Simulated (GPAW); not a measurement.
# AlAs: what the settings do to the optical spectrum, part 2 of 2

Settings are changed, step by step, from a base run on AlAs.

GPAW 26.7.0; DFT, PBE, plane-wave PAW (GPAW data sets), scalar-relativistic, RPA, optical limit.

So far, electronic dielectric constant ε∞, mean over x, y and z (by symmetry where fewer were run): step 3 (dielectric function, RPA) 8.55.

## Step 7: Scissors of 1 eV

The input, df.py:

```python
from gpaw.response.df import DielectricFunction

df = DielectricFunction('full.gpw', frequencies={'type': 'nonlinear', 'domega0': 0.03, 'omega2': 8},
                        ecut=70,
                        eta=0.12,
                        nbands=31,
                        eshift=1,
                        txt='df.txt')
for direction in ['x']:
    df.get_dielectric_function(xc='RPA', direction=direction, filename=f'df_{direction}.csv')
```

Launch:

```bash
$ OMP_NUM_THREADS=1 python df.py
```

Numbers of over 12 decimals in the logs are rounded to 6 here.

Log:

```text
Using integrator: PointIntegrator
NonLinearFrequencyDescriptor(from 0.000 to 51.018 eV, 468 points)
Nonperiodic BCs:  [False False False]
Using integrator: PointIntegrator
NonLinearFrequencyDescriptor(from 0.000 to 51.018 eV, 468 points)
Nonperiodic BCs:  [False False False]

Calculating chi0 body with:
    Ground state adapter containing:
    Number of spins: 1
    Number of kpoints: 2197
    Number of irreducible kpoints: 84
    Number of completely occupied states: 4
    Number of partially occupied states: 4

    Linear response parametrization:
    q_c: [0.0, 0.0, 0.0]
[...]
Calculating chi0 optical extensions with:
    Ground state adapter containing:
    Number of spins: 1
    Number of kpoints: 2197
    Number of irreducible kpoints: 84
    Number of completely occupied states: 4
    Number of partially occupied states: 4

    Linear response parametrization:
    Number of frequency points: 468
    Planewave cutoff: 70.0
    Number of bands: 31
    Number of planewaves: 59
    Broadening (eta): 0.12
Integrating chi0 head and wings.

Symmetries of q_c:
    Direct symmetries (Uq -> q): 24
    Indirect symmetries (TUq -> q): 24
In total 48 allowed symmetries.

84 groups of equivalent kpoints. 96.176604% reduction.

Integral kind: spectral function wings
```

Run time: 11 s. Hardware: 1 thread of Arm Neoverse V1, shared host; peak memory 0.28 GiB.

Read-outs, printed or worked out from the files:

```
electronic dielectric constant ε∞, mean over x, y and z (by symmetry where fewer were run) : 7.247
main peak of Im epsilon, first axis                                                        : 5.200 eV
```

The runs together. The Im ε by photon energy; read off at these points:

```
photon energy (eV)  base run  scissors of 1 eV
              0.00         0                 0
              0.50    0.0505            0.0255
              1.00     0.114            0.0543
              1.50     0.220            0.0911
              2.00     0.725             0.145
              2.50      1.62             0.245
              3.00      6.83             0.747
              3.50      9.31              1.64
              4.00      16.7              6.83
              4.20      25.7              6.11
              4.50      15.0              9.37
              4.75      18.6              11.6
              5.00      12.5              16.8
              5.22      9.56              25.6
              5.50      10.3              15.2
              6.00      6.68              12.6
              6.50      5.93              10.4
              7.00      4.34              6.72
              7.50      3.30              6.03
              8.00      2.94              4.38
              8.50      2.23              3.36
              9.00      2.23              2.99
              9.50      1.77              2.28
             10.00      1.47              2.27
             10.50      1.21              1.81
             11.00     0.966              1.50
             11.50     0.664              1.25
             12.00     0.720             0.993
             12.50     0.534             0.680
             13.00     0.412             0.745
             13.50     0.381             0.550
```

ε∞ goes from 8.55 to 7.25 and the main peak goes from 4.20 to 5.20 eV, at about the same cost with the bands' step included (this step alone took 11 s, against 9.9 s).

## Step 8: Scissors of 1.5 eV

df.py, as its differences from that of step 7:

```diff
@@ -6,3 +6,3 @@
                         nbands=31,
-                        eshift=1,
+                        eshift=1.5,
                         txt='df.txt')
```

Launch:

```bash
$ OMP_NUM_THREADS=1 python df.py
```

Log:

```text
Using integrator: PointIntegrator
NonLinearFrequencyDescriptor(from 0.000 to 51.018 eV, 468 points)
Nonperiodic BCs:  [False False False]
Using integrator: PointIntegrator
NonLinearFrequencyDescriptor(from 0.000 to 51.018 eV, 468 points)
Nonperiodic BCs:  [False False False]

Calculating chi0 body with:
    Ground state adapter containing:
    Number of spins: 1
    Number of kpoints: 2197
    Number of irreducible kpoints: 84
    Number of completely occupied states: 4
    Number of partially occupied states: 4

    Linear response parametrization:
    q_c: [0.0, 0.0, 0.0]
[...]
Calculating chi0 optical extensions with:
    Ground state adapter containing:
    Number of spins: 1
    Number of kpoints: 2197
    Number of irreducible kpoints: 84
    Number of completely occupied states: 4
    Number of partially occupied states: 4

    Linear response parametrization:
    Number of frequency points: 468
    Planewave cutoff: 70.0
    Number of bands: 31
    Number of planewaves: 59
    Broadening (eta): 0.12
Integrating chi0 head and wings.

Symmetries of q_c:
    Direct symmetries (Uq -> q): 24
    Indirect symmetries (TUq -> q): 24
In total 48 allowed symmetries.

84 groups of equivalent kpoints. 96.176604% reduction.

Integral kind: spectral function wings
```

Run time: 11 s. Hardware: 1 thread; peak memory 0.28 GiB.

Numbers from this step:

* electronic dielectric constant ε∞, mean over x, y and z (by symmetry where fewer were run): 6.761
* main peak of Im epsilon, first axis: 5.699 eV

The runs together. Im ε against photon energy; read off at these points:

```
photon energy (eV)  base run  scissors of 1.5 eV
              0.00         0                   0
              0.50    0.0505              0.0192
              1.00     0.114              0.0404
              1.50     0.220              0.0661
              2.00     0.725               0.101
              2.50      1.62               0.154
              3.00      6.83               0.252
              3.50      9.31               0.754
              4.00      16.7                1.65
              4.20      25.7                2.34
              4.50      15.0                6.85
              4.75      18.6                6.49
              5.00      12.5                9.39
              5.50      10.3                16.8
              5.71      8.31                25.7
              6.00      6.68                15.2
              6.50      5.93                12.6
              7.00      4.34                10.4
              7.50      3.30                6.75
              8.00      2.94                6.08
              8.50      2.23                4.42
              9.00      2.23                3.38
              9.50      1.77                3.00
             10.00      1.47                2.30
             10.50      1.21                2.29
             11.00     0.966                1.82
             11.50     0.664                1.51
             12.00     0.720                1.26
             12.50     0.534                1.00
             13.00     0.412               0.689
             13.50     0.381               0.749
```

ε∞ goes from 8.55 to 6.76 and the main peak goes from 4.20 to 5.70 eV, at about the same cost with the bands' step included (this step alone took 11 s, against 9.9 s).

## Step 9: Runs side by side

Times include the step that made the bands; memory is that of the last step alone.

Times are for 1 thread of Arm Neoverse V1, shared host. The runs compared:

```
no.                       run  electronic dielectric constant ε∞, mean over x, y and z (by symmetry where fewer were run)  main peak of Im epsilon, first axis (eV)     time  memory (GiB)
  1  dielectric function, RPA                                                                                       8.547                                     4.197    2 min          0.28
  2       scissors of 0.25 eV                                                                                       8.169                                     4.450    2 min          0.28
  3        scissors of 0.5 eV                                                                                       7.828                                     4.698    2 min          0.28
  4       scissors of 0.75 eV                                                                                       7.523                                     4.949    2 min          0.28
  5          scissors of 1 eV                                                                                       7.247                                     5.200    2 min          0.28
  6        scissors of 1.5 eV                                                                                       6.761                                     5.699  2.1 min          0.28
```

## Step 10: Results

| Item | Value |
| --- | --- |
| electronic dielectric constant ε∞, mean over x, y and z (by symmetry where fewer were run) (RPA) | 8.55 |
| main peak of Im epsilon, first axis | 4.20 eV |

**Reading.** ε∞ moves most in “scissors of 1.5 eV” (-21 %), “scissors of 1 eV” (-15 %) and “scissors of 0.75 eV” (-12 %). On the mesh the gap is 1.46 eV and the least direct gap 2.06 eV, so on this mesh the band edges lie at different points. Across the runs of step 9 the electronic dielectric constant ε∞, mean over x, y and z (by symmetry where fewer were run) runs from 6.76 (scissors of 1.5 eV) to 8.55 (dielectric function, RPA). Excitons and phonon-assisted transitions are missing; PBE gaps are as a rule too small, which pulls the onset down and ε∞ up. The sum runs over mesh points, so small or evenly spaced maxima can still be ripples of the mesh.

[Machine, clock and banner lines and Python warnings are left out of the logs.]

[Logs are printed without paths, hosts, clocks, repeated set-up lines and the standing remarks that a program may print on its own settings, such as how far it seeks lower states.]

[Hosts, paths, dates, database ids (printed as entryN), source tags and the programs' standing remarks are cut or masked in the printed files.]
